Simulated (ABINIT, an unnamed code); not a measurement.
# TlBr (Fm-3m): G0W0 with ABINIT, start to end, part 2 of 3

Aim: the G0W0 gap of TlBr (Fm-3m) on LDA, step by step.

ABINIT 10.8.3; LDA and many-body steps on it, plane waves. Known limits of the many-body steps: not at the basis limit; exchange with frozen shells missing; no spin-orbit coupling.

So far. Step 2 (Ground state): The gap is direct, at (0.500, 0.000, 0.000).

### Step 3. Bands along the symmetry lines

Level of this step: DFT, LDA, plane waves, norm-conserving pseudopotentials (ABINIT).

The cheap functional maps the bands first; the places of the edges decide which points the dearer methods must see.

run.abi reads:

```
acell 3*1.0 Angstrom
rprim 
  0.000000000000 3.342041763500 3.342041763500
  3.342041763500 -0.000000000000 3.342041763500
  3.342041763500 3.342041763500 0.000000000000
ntypat 2
znucl 81 35
natom 2
typat 1 2
xred 
  0.000000000000 0.000000000000 0.000000000000
  0.500000000000 0.500000000000 0.500000000000
pp_dirpath "pseudos"
pseudos "Tl.upf, Br.upf"
ecut 27
iscf -2
irdden 1
kptopt 0
nkpt 50
kpt 
  0.00000000 0.00000000 0.00000000
  0.06250000 0.00000000 0.06250000
  0.12500000 0.00000000 0.12500000
  0.18750000 0.00000000 0.18750000
  0.25000000 0.00000000 0.25000000
  0.31250000 0.00000000 0.31250000
  0.37500000 0.00000000 0.37500000
  0.43750000 0.00000000 0.43750000
  0.50000000 0.00000000 0.50000000
  0.51562500 0.03125000 0.51562500
  0.53125000 0.06250000 0.53125000
  0.54687500 0.09375000 0.54687500
  0.56250000 0.12500000 0.56250000
  0.57812500 0.15625000 0.57812500
  0.59375000 0.18750000 0.59375000
  0.60937500 0.21875000 0.60937500
  0.62500000 0.25000000 0.62500000
  0.37500000 0.37500000 0.75000000
  0.32812500 0.32812500 0.65625000
  0.28125000 0.28125000 0.56250000
  0.23437500 0.23437500 0.46875000
  0.18750000 0.18750000 0.37500000
  0.14062500 0.14062500 0.28125000
  0.09375000 0.09375000 0.18750000
  0.04687500 0.04687500 0.09375000
  0.00000000 0.00000000 0.00000000
  0.06250000 0.06250000 0.06250000
  0.12500000 0.12500000 0.12500000
  0.18750000 0.18750000 0.18750000
  0.25000000 0.25000000 0.25000000
  0.31250000 0.31250000 0.31250000
  0.37500000 0.37500000 0.37500000
  0.43750000 0.43750000 0.43750000
  0.50000000 0.50000000 0.50000000
  0.50000000 0.46875000 0.53125000
  0.50000000 0.43750000 0.56250000
  0.50000000 0.40625000 0.59375000
  0.50000000 0.37500000 0.62500000
  0.50000000 0.34375000 0.65625000
  0.50000000 0.31250000 0.68750000
  0.50000000 0.28125000 0.71875000
  0.50000000 0.25000000 0.75000000
  0.50000000 0.21875000 0.71875000
  0.50000000 0.18750000 0.68750000
  0.50000000 0.15625000 0.65625000
  0.50000000 0.12500000 0.62500000
  0.50000000 0.09375000 0.59375000
  0.50000000 0.06250000 0.56250000
  0.50000000 0.03125000 0.53125000
  0.50000000 0.00000000 0.50000000
istwfk *1
nband 17
nbdbuf 2
tolwfr 1e-08
nstep 40
prtwf 0
prtvol 0
indata_prefix "in"
outdata_prefix "out"
tmpdata_prefix "tmp"
```

The run is started by

```sh
> OMP_NUM_THREADS=1 mpirun -n 4 abinit run.abi > log
```

Numbers of over 12 decimals in the logs are rounded to 6 here.

Output:

```text
.Version 10.8.3 of ABINIT. v10.8.2 released Aug 2026.

 Symmetries : space group Fm -3 m (#225); Bravais cF (face-center cubic)
[... echo of the input left out ...]
== DATASET  1 ==================================================================
-   mpi_nproc: 4, omp_nthreads: 1 (-1 if OMP is not activated)

--- !DatasetInfo
iteration_state: {dtset: 1, }
dimensions: {natom: 2, nkpt: 50, mband: 17, nsppol: 1, nspinor: 1, nspden: 1, mpw: 3407, }
cutoff_energies: {ecut:  27.0, pawecutdg:  -1.0, }
electrons: {nelect:   2.00000000E+01, charge:   0.00000000E+00, occopt:   1.00000000E+00, tsmear:   1.00000000E-02, }

 Real(R)+Recip(G) space primitive vectors, cartesian coordinates (Bohr,Bohr^-1):
 R(1)=  0.0000000  6.3155436  6.3155436  G(1)= -0.0791697  0.0791697  0.0791697
 R(2)=  6.3155436  0.0000000  6.3155436  G(2)=  0.0791697 -0.0791697  0.0791697
 R(3)=  6.3155436  6.3155436  0.0000000  G(3)=  0.0791697  0.0791697 -0.0791697
 Unit cell volume ucvol=  5.0380470E+02 bohr^3
 Angles (23,13,12)=  6.00000000E+01  6.00000000E+01  6.00000000E+01 degrees

 getcut: wavevector=  0.0000  0.0000  0.0000  ngfft=  45  45  45
         ecut(hartree)=     27.000   => boxcut(ratio)=   2.10610

--- Pseudopotential description ------------------------------------------------
- Tl Generated using ONCVPSP code by D. R. Hamann
- 81.00000  13.00000  180309                  znucl, zion, pspdat
12 -1012 2 -1 1936                            pspcod,pspxc,lmax,lloc,mmax
     nproj     2     2     2
  pspatm : epsatm=   37.12709760
         --- l  ekb(1:nproj) -->
             0    7.026347    0.979571
             1    4.202812    0.840368
             2   -2.707195   -0.592381
 pspatm: atomic psp has been read  and splines computed

- Br Generated using ONCVPSP code by D. R. Hamann
- 35.00000   7.00000  180309                  znucl, zion, pspdat
12 -1012 2 -1 1084                            pspcod,pspxc,lmax,lloc,mmax
     nproj     2     2     2
  pspatm : epsatm=   10.24179696
         --- l  ekb(1:nproj) -->
[...]
pspatm: atomic psp has been read  and splines computed

--------------------------------------------------------------------------------

================================================================================
 prteigrs : about to open file out_EIG
 Non-SCF case, kpt    1 (  0.00000  0.00000  0.00000), residuals and eigenvalues=
  5.32E-09  2.95E-09  4.73E-09  9.61E-09  4.04E-09  6.54E-09  5.19E-09  3.03E-09
  6.43E-09  7.80E-09  5.46E-09  5.10E-09  5.88E-09  3.70E-09  8.17E-09  3.80E-08
  7.97E-08
 -4.7455E-01 -3.3154E-01 -3.3154E-01 -3.3154E-01 -3.3141E-01 -3.3141E-01
 -1.2622E-01 -2.4852E-02 -2.4852E-02 -2.4852E-02  2.5471E-01  2.5471E-01
  2.5471E-01  3.2708E-01  3.2708E-01  3.2708E-01  3.4013E-01
 Non-SCF case, kpt    2 (  0.06250  0.00000  0.06250), residuals and eigenvalues=
[...]
Non-SCF case, kpt    3 (  0.12500  0.00000  0.12500), residuals and eigenvalues=
[...]
2.00E-07
[...]
2.4486E-01  2.9933E-01  3.5748E-01  3.5748E-01  3.6571E-01
[...]
Non-SCF case, kpt   49 (  0.50000  0.03125  0.53125), residuals and eigenvalues=
[...]
2.4222E-01  2.5323E-01  4.2076E-01  4.7008E-01  4.9498E-01
 Non-SCF case, kpt   50 (  0.50000  0.00000  0.50000), residuals and eigenvalues=
[...]
-4.6958E-01 -3.3221E-01 -3.3076E-01 -3.3000E-01 -3.3000E-01 -3.2781E-01
 -1.1439E-01 -7.6569E-02 -4.4918E-02 -4.4918E-02  2.1852E-01  2.4098E-01
  2.4561E-01  2.4561E-01  4.1814E-01  4.6823E-01  5.0297E-01

--- !ResultsGS
iteration_state: {dtset: 1, }
comment   : Summary of ground state results
lattice_vectors:
- [  0.0000000,   6.3155436,   6.3155436, ]
- [  6.3155436,  -0.0000000,   6.3155436, ]
- [  6.3155436,   6.3155436,   0.0000000, ]
lattice_lengths: [   8.93153,    8.93153,    8.93153, ]
lattice_angles: [ 60.000,  60.000,  60.000, ] # degrees, (23, 13, 12)
lattice_volume:   5.0380470E+02
convergence: {deltae:  0.000E+00, res2:  0.000E+00, residm:  1.000E-08, diffor:  0.000E+00, }
etotal    :  -7.65086178E+01
entropy   :   0.00000000E+00
fermie    :   3.25865103E-02
cartesian_stress_tensor: null
pressure_GPa: null
xred      :
- [  0.0000E+00,   0.0000E+00,   0.0000E+00, Tl]
- [  5.0000E-01,   5.0000E-01,   5.0000E-01, Br]
cartesian_forces: null
force_length_stats: {min: null, max: null, mean: null, }

 Integrated electronic density in atomic spheres:
 ------------------------------------------------
 Atom  Sphere_radius  Integrated_density
[...]
================================================================================

 ----iterations are completed or convergence reached----

 Mean square residual over all n,k,spin=   54.117E-10; max=  99.996E-10
 reduced coordinates (array xred) for    2 atoms
       0.000000000000      0.000000000000      0.000000000000
       0.500000000000      0.500000000000      0.500000000000

 cartesian coordinates (angstrom) at end:
    1      0.000000     0.000000     0.000000
    2      3.342042     3.342042     3.342042
 length scales=  1.889726125908  1.889726125908  1.889726125908 bohr
              =  1.000000000000  1.000000000000  1.000000000000 angstroms
 prteigrs : about to open file out_EIG
 Eigenvalues (hartree) for nkpt=  50  k points:
 kpt#   1, nband= 17, wtk=  1.00000, kpt=  0.0000  0.0000  0.0000 (reduced coord)
[...]
kpt#   2, nband= 17, wtk=  1.00000, kpt=  0.0625  0.0000  0.0625 (reduced coord)
[...]
kpt#   3, nband= 17, wtk=  1.00000, kpt=  0.1250  0.0000  0.1250 (reduced coord)
[...]
kpt#  49, nband= 17, wtk=  1.00000, kpt=  0.5000  0.0313  0.5313 (reduced coord)
[...]
0.49498
 kpt#  50, nband= 17, wtk=  1.00000, kpt=  0.5000  0.0000  0.5000 (reduced coord)
  -0.46958   -0.33221   -0.33076   -0.33000   -0.33000   -0.32781   -0.11439   -0.07657
  -0.04492   -0.04492    0.21852    0.24098    0.24561    0.24561    0.41814    0.46823
   0.50297

== END DATASET(S) ==============================================================
================================================================================

 -outvars: echo values of variables after computation  --------
            nband          17
             nkpt          50
          spgroup         225
 [... the other variables as echoed above ...]

 Calculation completed.
```

Numbers from this step:

```yaml
gap: 1.960 eV
k_of_the_valence_top: 0.5, 0.5, 0.5
k_of_the_conduction_bottom: 0.5, 0.5, 0.5
least_direct_gap: 1.960 eV
```

The gap is 1.960 eV, as in the run before at this level.

Electronic bands along the path, in eV, zero at the top of the highest filled band:

```csv
point,band 7,band 8,band 9,band 10,band 11,band 12,band 13,band 14
Γ,-4.32,-1.56,-1.56,-1.56,6.04,6.04,6.04,8.01
halfway,-4.65,-1.83,-1.83,-0.99,3.48,5.60,5.60,6.39
X,-4.00,-2.97,-2.11,-2.11,5.06,5.67,5.80,5.80
halfway,-4.18,-2.91,-2.04,-1.87,4.94,5.02,5.55,6.39
U,-4.52,-2.74,-1.85,-1.34,3.98,4.92,5.01,7.28
jump to K,-4.52,-2.74,-1.85,-1.34,3.98,4.92,5.01,7.28
halfway,-4.86,-1.93,-1.38,-0.54,3.05,4.41,5.03,8.52
Γ,-4.32,-1.56,-1.56,-1.56,6.04,6.04,6.04,8.01
halfway,-4.83,-1.49,-1.49,-0.83,3.53,4.81,4.81,7.74
L,-5.21,-1.40,-1.40,0.00,1.96,4.02,4.02,8.65
halfway,-4.92,-2.07,-1.79,-0.61,2.90,4.49,4.61,8.77
W,-4.47,-2.56,-2.56,-0.81,3.73,4.89,4.89,8.80
halfway,-4.27,-2.85,-2.25,-1.47,4.71,4.99,5.06,7.01
X,-4.00,-2.97,-2.11,-2.11,5.06,5.67,5.80,5.80
```

The electronic bands as a text plot (rows in eV, shown from -8.0 to 8.0 only):

```
    7.6 | +                        +++  +++++++             +
    7.0 |  +++           ++                                  ++
    6.3 |+    ++++    +++             ++                       ++
    5.6 | +++++++++++++++          +++  +++                    ++
    5.0 |          ++++++++++++++++      ++++          ++++++++++
    4.3 |  ++     +      ++++++++  ++      + ++++++++++     +
    3.6 |    +++++         +     ++         +           ++++
    3.0 |                   +++++            ++       ++
    2.3 |                                      ++ ++++
    1.6 |                                        +
    1.0 |
    0.3 |                                        *
   -0.4 |                   *****            **** *****
   -1.0 |  *****          **     ****    ****          ******
   -1.7 |*********     ********************************      ***
   -2.3 |         ******   *****                      ***********
   -3.0 |          ********                                 *****
   -3.7 |            *
   -4.3 |************ *****        *********            *********
   -5.0 |                  ********         ************
   -5.7 |
   -6.3 |
   -7.0 |
   -7.7 |
         Γ           X  U|K            Γ         L        W     X
```

### Step 4. Empty states on the mesh, 4×4×4 mesh, 240 bands

The sums over transitions need many empty states on a uniform mesh; this step solves for them.

run.abi reads:

```
acell 3*1.0 Angstrom
rprim 
  0.000000000000 3.342041763500 3.342041763500
  3.342041763500 -0.000000000000 3.342041763500
  3.342041763500 3.342041763500 0.000000000000
ntypat 2
znucl 81 35
natom 2
typat 1 2
xred 
  0.000000000000 0.000000000000 0.000000000000
  0.500000000000 0.500000000000 0.500000000000
pp_dirpath "pseudos"
pseudos "Tl.upf, Br.upf"
ecut 27
ngkpt 4 4 4
nshiftk 1
shiftk 0 0 0
kptopt 1
chksymbreak 0
irdden 1
istwfk *1
nband 240
prtvol 0
optdriver 6
gwr_task "HDIAGO"
paral_kgb 0
occopt 1
indata_prefix "in"
outdata_prefix "out"
tmpdata_prefix "tmp"
```

Output:

```text
[banner, memory and clock lines left out]
.Version 10.8.3 of ABINIT. v10.8.2 released Aug 2026.

 Symmetries : space group Fm -3 m (#225); Bravais cF (face-center cubic)
[... echo of the input left out ...]
== DATASET  1 ==================================================================
-   mpi_nproc: 4, omp_nthreads: 1 (-1 if OMP is not activated)

--- !DatasetInfo
iteration_state: {dtset: 1, }
dimensions: {natom: 2, nkpt: 8, mband: 240, nsppol: 1, nspinor: 1, nspden: 1, mpw: 3389, }
cutoff_energies: {ecut:  27.0, pawecutdg:  -1.0, }
electrons: {nelect:   2.00000000E+01, charge:   0.00000000E+00, occopt:   1.00000000E+00, tsmear:   1.00000000E-02, }

.Using double precision arithmetic; gwpc =  8

- Reading GS density from: in_DEN

--- Pseudopotential description ------------------------------------------------
- Tl Generated using ONCVPSP code by D. R. Hamann
- 81.00000  13.00000  180309                  znucl, zion, pspdat
12 -1012 2 -1 1936                            pspcod,pspxc,lmax,lloc,mmax
     nproj     2     2     2
  pspatm : epsatm=   37.12709760
         --- l  ekb(1:nproj) -->
             0    7.026347    0.979571
             1    4.202812    0.840368
             2   -2.707195   -0.592381
 pspatm: atomic psp has been read  and splines computed

- Br Generated using ONCVPSP code by D. R. Hamann
- 35.00000   7.00000  180309                  znucl, zion, pspdat
12 -1012 2 -1 1084                            pspcod,pspxc,lmax,lloc,mmax
     nproj     2     2     2
  pspatm : epsatm=   10.24179696
         --- l  ekb(1:nproj) -->
             0    8.567727    0.916355
             1    5.485988    0.898697
             2    2.423121    0.400160
 pspatm: atomic psp has been read  and splines computed

   9.47377891E+02                                ecore*ucvol(ha*bohr**3)

 Total charge density [el/Bohr^3]
)     Maximum=    6.9679E-01  at reduced coord.    0.0889    0.9111    0.9556
)     Minimum=    3.4559E-04  at reduced coord.    0.0000    0.0000    0.0000
   Integrated=    2.0000E+01

 === KS gaps after direct diagonalization ===
 Direct band gap semiconductor
 Fundamental gap:     1.960 (eV)
   VBM:     0.887 (eV) at k: [ 5.0000E-01,  0.0000E+00,  0.0000E+00]
   CBM:     2.847 (eV) at k: [ 5.0000E-01,  0.0000E+00,  0.0000E+00]
 Direct gap:         1.960 (eV) at k: [ 5.0000E-01,  0.0000E+00,  0.0000E+00]

== END DATASET(S) ==============================================================

 -outvars: echo values of variables after computation  --------
           etotal      0.0000000000E+00
            nband         240
             nkpt           8
          spgroup         225
 [... the other variables as echoed above ...]

 Calculation completed.
```

Numbers from this step:

```yaml
gap: 1.960 eV
k_of_the_valence_top: 0.5, 0, 0
k_of_the_conduction_bottom: 0.5, 0, 0
least_direct_gap: 1.960 eV
k_points_computed: 8
lowest_point_of_the_top_converged_band_above_the_valence_top: 113.2407 eV
```

On this mesh the gap is 1.960 eV.

### Step 5. Screening, 4×4×4 mesh, 232 bands, screening to 217.7 eV

The RPA dielectric matrix is built and inverted for each q.

This step: RPA screening on LDA, plane waves, norm-conserving pseudopotentials.

Edit run.abi of step 4 so:

```diff
@@ -20,10 +20,11 @@
 chksymbreak 0
-irdden 1
 istwfk *1
-nband 240
-prtvol 0
-optdriver 6
-gwr_task "HDIAGO"
-paral_kgb 0
 occopt 1
+irdwfk 1
+optdriver 3
+nband 232
+ecuteps 8
+inclvkb 2
+awtr 1
+symchi 1
 indata_prefix "in"
```

Output:

```text
.Version 10.8.3 of ABINIT. v10.8.2 released Aug 2026.

 Symmetries : space group Fm -3 m (#225); Bravais cF (face-center cubic)
[... echo of the input left out ...]
== DATASET  1 ==================================================================
-   mpi_nproc: 4, omp_nthreads: 1 (-1 if OMP is not activated)

--- !DatasetInfo
iteration_state: {dtset: 1, }
dimensions: {natom: 2, nkpt: 8, mband: 232, nsppol: 1, nspinor: 1, nspden: 1, mpw: 3389, }
cutoff_energies: {ecut:  27.0, pawecutdg:  -1.0, }
electrons: {nelect:   2.00000000E+01, charge:   0.00000000E+00, occopt:   1.00000000E+00, tsmear:   1.00000000E-02, }

 SCREENING: Calculation of the susceptibility and dielectric matrices

 Based on a program developped by R.W. Godby, V. Olevano, G. Onida, and L. Reining.
 Incorporated in ABINIT by V. Olevano, G.-M. Rignanese, and M. Torrent.
.Using double precision arithmetic ; gwpc =  8

[... cell and pseudopotentials left out ...]
--------------------------------------------------------------------------------

 ==== K-mesh for the wavefunctions ====
 Number of points in the irreducible wedge :     8
[... list of points left out ...]
 Together with 48 symmetry operations and time-reversal symmetry
 yields    64 points in the full Brillouin Zone.

 ==== Q-mesh for the screening function ====
 Number of points in the irreducible wedge :     8
[... list of points left out ...]
 Together with 48 symmetry operations and time-reversal symmetry
 yields    64 points in the full Brillouin Zone.

 setmesh: FFT mesh size selected  =    36x   36x   36
          total number of points  =        46656

 vcoul_init : cutoff-mode = AUXILIARY_FUNCTION
 q-points for optical limit:   1
     1)      0.000010    0.000020    0.000030

- screening: taking advantage of time-reversal symmetry
- Maximum band index for partially occupied states nbvw = 10
- Remaining bands to be divided among processors   nbcw = 222
- Number of bands treated by each node ~55

 Number of electrons calculated from density =   20.0000; Expected =   20.0000
 average of density, n =  0.039698
 r_s =    1.8185
 omega_plasma =   19.2194 [eV]

 calculating chi0 at frequencies [eV] :
  1    0.000000E+00    0.000000E+00
  2    0.000000E+00    1.921939E+01

--------------------------------------------------------------------------------
  q-point number  1        q = ( 0.000000, 0.000000, 0.000000) [r.l.u.]
--------------------------------------------------------------------------------
[... chi0 elements left out ...]
 For q-point:  0.000010 0.000020 0.000030
  dielectric constant =   5.1772
  dielectric constant without local fields =   6.2867

  Average fulfillment of the sum rule on Im[epsilon] for q-point    1 :    121.64  [%]
[... wings left out ...]
  q-point number  2        q = ( 0.250000, 0.000000, 0.000000) [r.l.u.]
--------------------------------------------------------------------------------
[... chi0 elements left out ...]
  Average fulfillment of the sum rule on Im[epsilon] for q-point    2 :    145.31  [%]

 [... 6 further q-points ...]
```

This step gave:

| Quantity | Value |
| --- | --- |
| ε∞ with local fields, on this mesh, along the program's q direction | 5.177 |
| the same without local fields | 6.287 |
| plasma frequency | 19.22 eV |
| plane waves in the screening matrix | 537 |

Local fields lower ε∞ by 18 %.

(Continued in part 3 of 3.)

[Paths, hosts, dates, memory and timing lines, banners, echoed tables and standing remarks are left out of the program output.]

[Logs are printed without paths, hosts, clocks, repeated set-up lines and the standing remarks that a program may print on its own settings, such as how far it seeks lower states.]

[Runs of the session that timed out or met a known fault of the program may be left out.]

[Hosts, paths, dates, database ids (printed as entryN), source tags and the programs' standing remarks are cut or masked in the printed files.]

[G0W0 gaps are taken among the corrected bands and points alone; a level outside them can change the order at an edge.]

[Where the unnamed code stands beside ABINIT at settings called matched, ABINIT's density can come from a denser mesh and the files from another edition; pairs whose starting gaps differed by over 0.03 eV were left out, so agreement reads better than it is.]
